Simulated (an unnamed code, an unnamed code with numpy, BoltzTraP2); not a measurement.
**ZnS: polar coupling, polarons and model mobilities**

Wanted: Fröhlich constants, polaron energies and a first estimate of mobilities in ZnS.

Main program and level: unnamed code; DFT PBEsol, scalar-relativistic, plane waves, PAW.

**What experiment says.**

For ZnS, zincblende (literature value, sample not described, 19 K), “Electronic, vibrational, and thermodynamic properties of ZnS (zincblende and rocksalt structure)” (2009, arxiv:0911.5022) quotes earlier work: band gap (direct gap E0 at Gamma) 3.85 eV [literature value at 19 K; includes electron-phonon renormalization, which the paper puts …].

The database entry behind the starting cell differs from later determinations by our own check (about 0.1 % short), so it need not match the best structure at ambient conditions.

## Step 1: Starting point

It takes space group F-43m (No. 216, cubic). Conventional cell: a = 5.404 Å, b = 5.404 Å, c = 5.404 Å, α = 90.00°, β = 90.00°, γ = 90.00°. Nearest to Zn lie 4 S at 2.34 Å. S has 4 Zn at 2.34 Å nearest. Farther neighbours and most contacts between anions are not listed.

## Step 2: The cell as tabulated

The cell keeps its given size, so that the results do not carry the functional's error in volume. Symmetry or small forces leave the ions in place.

input.yaml

```yaml
crystal:
  lattice:
    - [0.0, 2.702, 2.702]
    - [2.702, 0.0, 2.702]
    - [2.702, 2.702, 0.0]
  atoms:
    - { symbol: Zn, position: [0.75, 0.75, 0.75] }
    - { symbol: S, position: [0.0, 0.0, 0.0] }
kpoints:
  mp_grid: { grid: [10, 10, 10] }
hamiltonian:
  xc: pbesol
scf:
  occupations: { method: gaussian, width: 0.02 }
output:
  forces: true
  stress: true
  eigenvalues: true
  populations: true
```

The run is started by

```sh
$ dft run input.yaml --threads 4 --pin off --max-ram 9216MiB --backend cpu --events-out ev --progress --plain --runs-dir out
```

Numbers of over 12 decimals in the logs are rounded to 6 here.

What it wrote:

```text
Engine: dft, x86_64-unknown-linux-gnu
Pseudopotentials: kind: paw
Pseudopotential: Zn, paw, valence charge 12, recommended cutoff 420 eV (normal), Zn.paw
Pseudopotential: S, paw, valence charge 6, recommended cutoff 420 eV (normal), S.paw
Functional definition: PBEsol
  exchange = pbesol_x
  correlation = pbesol_c
Crystal: 2 atoms, lattice volume = 39.454 Å³
[...]
k-point 1: bands = [... 5 lower, -0.1895, 4.8720, 5.5876, 5.5876, 8.2896, 11.8636, 12.1317, 12.1317]
  k-point 2: bands = [... 5 lower, -0.1897, 3.5011, 5.3482, 5.3482, 8.9447, 12.0839, 12.4715, 12.4715]
  k-point 46: bands = [... 5 lower, 0.1977, 1.0532, 2.9359, 2.9742, 10.8423, 11.3416, 13.9074, 14.0858]
--- Löwdin populations: 2 sites ---
  site symbol       q [e]
     0     Zn     10.7310
     1      S      7.0645
  spilling = 0.011358 (of n_electrons = 18.000000)
[key lines of the parts left out:]
SCF converged after 6 iterations
Free energy (F): -4167.433970 eV
Fermi energy:    6.672667 eV
P = ⅓ Tr σ = -1.9726 GPa (-19.726 kbar)
```

It took 0.93 s on 4 threads of Intel Xeon Platinum 8375C at 2.90GHz (Ice Lake), shared host; peak memory 0.39 GiB; 2.9 s of CPU time.

This step gave:

* free energy: -4167.4340 eV
* pressure: -1.973 GPa
* energy per atom: -2083.7170 eV
* volume per atom: 19.73 Å³
* VBM k: 0, 0, 0
* CBM k: 0, 0, 0
* gap on the ground-state mesh: 1.972 eV
* direct gap on the ground-state mesh: 1.972 eV

At this level the gap is 1.97 eV on the k-mesh of the self-consistent run, which can miss the band edges.

## Step 3: Effective masses

Central differences along 13 directions give the curvature at each extremum. Two step lengths are used, which the caption names.

input.yaml, the sections that differ from step 2:

```yaml
scf:
  occupations: { method: gaussian, width: 0.01 }
  n_extra_bands: 8
output:
  eigenvalues: true
  eigenstates:
    kpoints:
      - [0.0, 0.0, 0.0]
      - [0.0, 0.003440293, 0.003440293]
      - [0.003440293, 0.0, 0.003440293]
      - [0.003440293, 0.003440293, 0.0]
      - [0.002432655, 0.002432655, 0.004865309]
      - [-0.002432655, 0.002432655, 0.0]
      - [0.002432655, 0.004865309, 0.002432655]
      - [-0.002432655, 0.0, 0.002432655]
      [... 98 more points cut here ...]
checkpoint:
  read: start.run
  write: ck
  compress: false
  write_wavefunctions: false
  write_every: 100000
# crystal, kpoints, hamiltonian: as in step 2
```

What it wrote:

```text
Warning: checkpoint.read: basis.xc_grid differs: saved 2, current 1 (points along each axis for each point of the dense box; where the key is left out runs that use forces, runs that use the stress, dielectric runs by a finite field, finite-displacement phonons, runs of phonons.displacement_patterns under a GGA or a meta-GGA, phonons by method: dfpt, dielectric runs by the response, runs on support functions, runs on [...]
[...]
--- Band table (eV; the first three rows and the last of 47) ---
  k-point 0: bands = [... 5 lower, -0.1883, 5.6863, 5.6863, 5.6863, 7.6587, 11.9603, 11.9603, 11.9603, ... 4 higher]
  k-point 1: bands = [... 5 lower, -0.1897, 4.8720, 5.5875, 5.5875, 8.2895, 11.8635, 12.1317, 12.1317, ... 4 higher]
  k-point 2: bands = [... 5 lower, -0.1898, 3.5011, 5.3481, 5.3481, 8.9447, 12.0838, 12.4715, 12.4715, ... 4 higher]
  k-point 46: bands = [... 5 lower, 0.1976, 1.0531, 2.9359, 2.9742, 10.8423, 11.3416, 13.9074, 14.0858, ... 4 higher]
[key lines of the parts left out:]
SCF converged after 2 iterations
Free energy (F): -4167.434003 eV
Fermi energy:    6.672541 eV
```

The job ended after 1.6 s (4 threads; peak memory 0.38 GiB; 5.3 s of CPU time).

This step gave:

| Item | Value |
| --- | --- |
| gap | 1.972 eV |
| least direct gap at the extrema | 1.972 eV |

Principal masses from central differences at 0.008 and 0.03 1/Å; none where several bands meet, where no mass tensor could be fitted or where the gap at the point is too small for a parabola. Band extrema:

| band | point | k1 | k2 | k3 | valleys in the zone | degeneracy | E - E_VBM (eV) | direct gap there (eV) | m1 (m_e) | m2 (m_e) | m3 (m_e) | DOS mass of one valley (m_e) | conductivity mass (m_e) | non-parabolicity (1/eV) |
| --- | --- | --- | --- | --- | --- | --- | --- | --- | --- | --- | --- | --- | --- | --- |
| conduction | Γ | 0 | 0 | 0 | 1 | 1 | 1.972 | 1.972 | 0.162 | 0.162 | 0.162 | 0.162 | 0.162 | - |
| valence | Γ | 0 | 0 | 0 | 1 | 3 | 0 | 1.972 | - | - | - | - | - | - |

The refined gap is 1.972 eV, within a few meV of the value on the ground-state mesh. The valence top is threefold here, which spin–orbit coupling would split.

## Step 4: Deformation potentials

Levels of different cells share no zero. Differences between bands need none; single edges are taken against the potential at the nuclei.

This step: DFT PBEsol, scalar-relativistic, plane waves, PAW (unnamed code with numpy post-processing).

This step gave:

- bulk modulus: 70.1 GPa
- conduction volume potential: -7.292 eV, from the electrostatic potential at the nuclei
- valence volume potential: -3.048 eV, from the electrostatic potential at the nuclei
- C11: 98.9 GPa
- C12: 55.7 GPa
- C44: 47.8 GPa
- shear deformation potential b: -1.187 eV (Bir-Pikus, valence band at Γ)
- shear deformation potential d: -2.999 eV (Bir-Pikus, valence band at Γ)
- effective acoustic potentials: 7.29, 5.32 eV, electrons and holes, as the scattering model takes them: the volume part, with a shear part where a uniaxial potential or b and d were obtained; below cubic symmetry the r.m.s. over the strain directions that were run, each counted once
- volume deformation potential of the gap: -4.244 eV, dE_gap/dlnV
- pressure coefficient of the gap: 60.5 meV/GPa

Central differences at +-0.005; hydro per unit volume strain; trig: xy = yz = xz; mean over a degenerate set; potential at the nuclei: smooth potential under a Gaussian of 0.2 Å, mean over atoms; neither reference gives absolute potentials. Deformation, by row:

| strain | band | point | kx (Å⁻¹) | ky (Å⁻¹) | kz (Å⁻¹) | dE/d(strain), from the electrostatic potential at the nuclei (eV) | the same from the deepest semicore band (eV) | lowest branch less the mean (eV) | highest branch less the mean (eV) |
| --- | --- | --- | --- | --- | --- | --- | --- | --- | --- |
| hydro | conduction | Γ | 0 | 0 | 0 | -7.292 | - | - | - |
| hydro | valence | Γ | 0 | 0 | 0 | -3.048 | - | 0 | 0 |
| zz | conduction | Γ | 0 | 0 | 0 | -7.298 | - | - | - |
| zz | valence | Γ | 0 | 0 | 0 | -3.054 | - | -2.375 | 1.187 |
| trig | conduction | Γ | 0 | 0 | 0 | -0.033 | - | - | - |
| trig | valence | Γ | 0 | 0 | 0 | 0.002 | - | -10.39 | 5.194 |

One per cent more volume, by uniform scaling, moves the gap of 1.97 eV by -42 meV.

## Step 5: Zone-centre phonons and dielectric response

The response to fields and displacements at Γ gives ε∞, the Born charges and the optical modes.

This step: DFT PBEsol, scalar-relativistic, plane waves, PAW (unnamed code).

input.yaml, the sections that differ from step 3:

```yaml
scf:
  occupations: { method: fixed }
output:
  eigenvalues: true
phonons:
  method: dfpt
  dielectric: true
  rigid_motions: translations
# crystal, kpoints, hamiltonian: as in step 3
# checkpoint: removed
```

What it wrote:

```text
[...]
Crystal: 2 atoms, lattice volume = 39.454 Å³
Basis set: ecut = 420 eV, 749 PW (Γ), exchange–correlation on 54×54×54 points (8 copies of the dense FFT grid, shifted against one another)
Bands: 13, of which v1, the nominal top of the filled ones, is band 9 counted from 1 (8 counted from 0)
Symmetry: 24 space group operations
k-points: 171 of 1000 (irreducible under 4 space group operations, time reversal used)
[...]
optical modes at Γ + LO–TO along q̂ = [1.0000, 0.0000, 0.0000]:
      ω (cm⁻¹)  modes    IR ((D/Å)²/amu)
[...]
optical modes at Γ + LO–TO along q̂ = [0.0000, 1.0000, 0.0000]:
      ω (cm⁻¹)  modes    IR ((D/Å)²/amu)
        265.95      2             8.4404
        328.75      1             4.2202
  optical modes at Γ + LO–TO along q̂ = [0.0000, 0.0000, 1.0000]:
      ω (cm⁻¹)  modes    IR ((D/Å)²/amu)
        265.95      2             8.4404
        328.75      1             4.2202
[key lines of the parts left out:]
SCF converged after 7 iterations
Free energy (F): -4167.433970 eV
Fermi energy:    5.686335 eV
```

Wall time 15 s (4 threads); peak memory 0.7 GiB.

This step gave:

| Item | Value |
| --- | --- |
| Γ frequencies | 0, 0, 0, 265.9, 265.9, 265.9 cm⁻¹ (negative: imaginary), no LO-TO term |
| point group | -43m |

ε∞:

```
6.11 0.00 0.00
0.00 6.11 0.00
0.00 0.00 6.11
```

ε₀ (ions relaxed, fixed cell):

```
9.33 0.00 0.00
0.00 9.33 0.00
0.00 0.00 9.33
```

Born charge (rows field, columns displacement) (e), principal values of the symmetric part by kind of site:

| atom | atoms with these values | low | middle | high | mean |
| --- | --- | --- | --- | --- | --- |
| Zn1 | 1 | 1.98 | 1.98 | 1.98 | 1.98 |
| S2 | 1 | -1.98 | -1.98 | -1.98 | -1.98 |

In full for Zn1:

```
1.98 0.00 0.00
0.00 1.98 0.00
0.00 0.00 1.98
```

Transverse modes. Lines of the infrared spectrum (strongest = 100):

| position (cm⁻¹) | label | IR intensity ((D/A)^2/amu), degenerate modes summed, relative |
| --- | --- | --- |
| 266 | T2 | 100 |

No LO-TO term; unit eigenvectors of the mass-weighted matrix. Modes at Γ, with each element's share of the kinetic energy:

| mode | frequency (cm⁻¹) | symmetry | Zn % | S % |
| --- | --- | --- | --- | --- |
| 1 | 0.0 | T2 | 67 | 33 |
| 2 | 0.0 | T2 | 67 | 33 |
| 3 | 0.0 | T2 | 67 | 33 |
| 4 | 265.9 | T2 | 33 | 67 |
| 5 | 265.9 | T2 | 33 | 67 |
| 6 | 265.9 | T2 | 33 | 67 |

Displacements in mode 5 (265.9 cm⁻¹), the largest set to 1:
```
Zn1  0.00 -0.49 -0.19
S2   0.00  1.00  0.39
```

The ions raise the dielectric constant from 6.11 to 9.33, as means over the axes. At Γ itself the modes leave out the LO-TO term; with it the longitudinal polar modes lie above their transverse partners.

## Step 6: Polaron and mobility models

The masses and dielectric data now enter closed formulas: Feynman's polaron for polar coupling, and, with the potentials and the stiffness, relaxation times for acoustic, polar and impurity scattering.

This step: DFT PBEsol, scalar-relativistic, plane waves, PAW (unnamed code with numpy post-processing).

Numbers from this step:

```yaml
electron_hydrogenic_level: 25.2 meV, effective-mass donor or acceptor, conductivity mass and static constant
electron_bohr_radius: 30.6 Å
froehlich_estimate_of_the_gap_shift: -59.6 meV, zero-point, weak-coupling estimate
```

Parabolic valleys; elastic rates added, polar scattering with in-scattering (Rode's ladder). Electrons at 300 K, model:

| n = N_ionised (cm^-3) | mobility (cm²/Vs) | \|S\| (uV/K) | conductivity (S/cm) | power factor (uW/cm K²) |
| --- | --- | --- | --- | --- |
| 1.00e15 | 709 | 811 | 0.114 | 0.0747 |
| 1.00e16 | 676 | 616 | 1.08 | 0.41 |
| 1.00e17 | 558 | 430 | 8.94 | 1.65 |
| 1.00e18 | 393 | 257 | 62.9 | 4.16 |
| 1.00e19 | 320 | 109 | 512 | 6.09 |
| 1.00e20 | 279 | 30 | 4470 | 3.97 |

Parabolic valleys; elastic rates added, polar scattering with in-scattering (Rode's ladder). Holes at 300 K, model:

| n = N_ionised (cm^-3) | mobility (cm²/Vs) | \|S\| (uV/K) | conductivity (S/cm) | power factor (uW/cm K²) |
| --- | --- | --- | --- | --- |
| 1.00e15 | 54.1 | 1144 | 0.00866 | 0.0113 |
| 1.00e16 | 53.5 | 946 | 0.0857 | 0.0768 |
| 1.00e17 | 50.5 | 752 | 0.809 | 0.457 |
| 1.00e18 | 41.1 | 567 | 6.58 | 2.11 |
| 1.00e19 | 30 | 385 | 48.1 | 7.12 |
| 1.00e20 | 26.8 | 193 | 429 | 16 |

Isotropic Froehlich model, one effective LO mode; binding, v, w, mass and radius near 0 K, while the mobility takes v and w at 300 K. Polarons, by row:

| carrier | Froehlich alpha | alpha hw (meV) | Feynman binding energy (meV) | v | w | model mass v²/w² (band masses) | radius (Å) | Hellwarth mobility at 300 K (cm²/Vs) |
| --- | --- | --- | --- | --- | --- | --- | --- | --- |
| electron | 0.415 | 16.9 | 17.1 | 2.99 | 2.89 | 1.07 | 95.7 | 521 |
| hole | 1.05 | 42.7 | 43.5 | 3.06 | 2.81 | 1.19 | 23.6 | 39.6 |

300 K, model. Mobility against carriers; values in cm²/Vs:

| carriers (cm^-3) | electron, mobility | hole, mobility |
| --- | --- | --- |
| 1.0e15 | 709 | 54.1 |
| 1.0e16 | 676 | 53.5 |
| 1.0e17 | 558 | 50.5 |
| 1.0e18 | 393 | 41.1 |
| 1.0e19 | 320 | 30 |
| 1.0e20 | 279 | 26.8 |

Models at n = N_ionised = 1e16 cm^-3; no intervalley or optical deformation scattering. Electron mobility against temperature; values in cm²/Vs:

| temperature (K) | Hellwarth polaron | acoustic | polar optical | impurity | total |
| --- | --- | --- | --- | --- | --- |
| 100 | 6080 | 67400 | 27300 | 16300 | 6720 |
| 150 | 1720 | 36800 | 4970 | 25300 | 3010 |
| 200 | 943 | 23900 | 1980 | 35000 | 1530 |
| 300 | 521 | 13000 | 761 | 56200 | 676 |
| 400 | 384 | 8470 | 478 | 79500 | 439 |
| 500 | 316 | 6060 | 367 | 1.0e5 | 339 |
| 700 | 246 | 3660 | 275 | 1.6e5 | 251 |

Models at n = N_ionised = 1e16 cm^-3; no intervalley or optical deformation scattering. Table of hole mobility by temperature; values in cm²/Vs:

| temperature (K) | Hellwarth polaron | acoustic | polar optical | impurity | total |
| --- | --- | --- | --- | --- | --- |
| 100 | 458 | 1730 | 2370 | 6280 | 691 |
| 150 | 130 | 943 | 431 | 10200 | 257 |
| 200 | 71.1 | 613 | 171 | 14500 | 125 |
| 300 | 39.6 | 333 | 65.7 | 24100 | 53.5 |
| 400 | 29.4 | 217 | 41.3 | 34700 | 34.1 |
| 500 | 24.4 | 155 | 31.7 | 46300 | 25.8 |
| 700 | 19.3 | 93.6 | 23.7 | 71500 | 18.3 |

Formulas: α = (e²/4πε₀ħ)(1/ε∞ − 1/ε₀)√(m/2ħω) with the density-of-states mass of one valley; Feynman's variational v and w at temperature (Ōsaka), with Hellwarth's mobility on the conductivity mass; acoustic rate ∝ D² kT g(E)/C; Brooks–Herring impurities; elastic rates added at each energy, and the polar term solved with its in-scattering on Rode's ladder of energies E ± ħω; hydrogenic level 13.6 eV · m/ε₀² on the conductivity mass. The relaxation-time rows were computed again from the same inputs, since a first pass had left out the in-scattering and read low.

The models took:

| Item | Value |
| --- | --- |
| masses from | DFT PBEsol, scalar-relativistic, plane waves, PAW  |
| coupling from | DFT PBEsol, scalar-relativistic, plane waves, PAW  |
| ε∞ | 6.109  |
| ε static | 9.334  |
| LO energy | 40.76 meV, effective (Hellwarth-Biaggio B) |
| longitudinal modulus | 119.8 GPa |
| potential reference | electrostatic potential at the nuclei  |
| electron DOS mass | 0.162 m_e, one valley and band |
| electron conductivity mass | 0.162 m_e |
| electron valleys or bands | 1  |
| electron deformation potential | 7.29 eV (0.5 at least) |
| hole DOS mass | 1.03 m_e, one valley and band |
| hole conductivity mass | 0.742 m_e |
| hole valleys or bands | 3  |
| hole deformation potential | 5.32 eV (0.5 at least) |

## Step 7: Outcome

| Item | Value |
| --- | --- |
| electron polaron | α = 0.415, binding 17.1 meV, Hellwarth mobility (polar modes) 521 cm²/Vs at 300 K |
| hole polaron | α = 1.05, binding 43.5 meV, Hellwarth mobility (polar modes) 39.6 cm²/Vs at 300 K |
| electron mobility, model, 300 K, 1e17 cm⁻³ | 558 cm²/Vs |
| hole mobility, model, 300 K, 1e17 cm⁻³ | 50.5 cm²/Vs |
| electron hydrogenic level | 25.2 meV, effective-mass donor or acceptor, conductivity mass and static constant |
| electron bohr radius | 30.6 Å |
| Fröhlich estimate of the gap shift | -59.6 meV, zero-point, weak-coupling estimate |

What this shows: The relaxation-time mobilities include in-scattering, computed again from the inputs after a first pass without it. The electron couples weakly to the polar modes (α under 1), and a band picture holds. The hole couples with intermediate strength, and forms a large polaron of raised mass. The continuum model cannot tell whether a carrier traps itself on a few atoms, as holes do in many halides and oxides. Two models stand side by side: the polaron model dresses the carrier and counts polar modes alone, while the relaxation-time model keeps the bare mass and adds acoustic and impurity scattering, so their mobilities need not agree. Hellwarth's formula also reads low where kT is well under the phonon energy, by about 3kT/2ħω. For electrons at 300 K and 1e16 cm⁻³ the polar optical scattering limits the model's mobility. For holes at 300 K and 1e16 cm⁻³ the polar optical scattering limits the model's mobility. These are closed-form models on parabolic, isotropic bands, good for trends. They leave out intervalley, optical deformation and piezoelectric scattering, so where polar coupling is weak the mobilities can be several times too high, for holes up to ten times. Semilocal functionals usually give gaps that are too small, and light masses that are too light along with them. The cell is held at the given size, where this functional leaves a pressure of -2.0 GPa; gaps, masses and elastic constants belong to that cell. Without spin–orbit coupling the valence top is threefold; the coupling would split off one band and change the heavy-hole masses.

Calculation against experiment:

```
                  quantity  measured           PBEsol
band gap (direct gap) (eV)      3.85  1.97 (-1.88 eV)
```

Measured values from arxiv:0911.5022 (2009).

How well it matches: The band gap is off by -1.88 eV: a clear miss. Local and semilocal functionals usually give gaps below the measured ones. Zero-point and thermal motion shift the measured gap.

[Launcher and loader lines and one remark on files are left out of these logs.]

[Logs are printed without paths, hosts, clocks, repeated set-up lines and the standing remarks that a program may print on its own settings, such as how far it seeks lower states.]

[Hosts, paths, dates, database ids (printed as entryN), source tags and the programs' standing remarks are cut or masked in the printed files.]
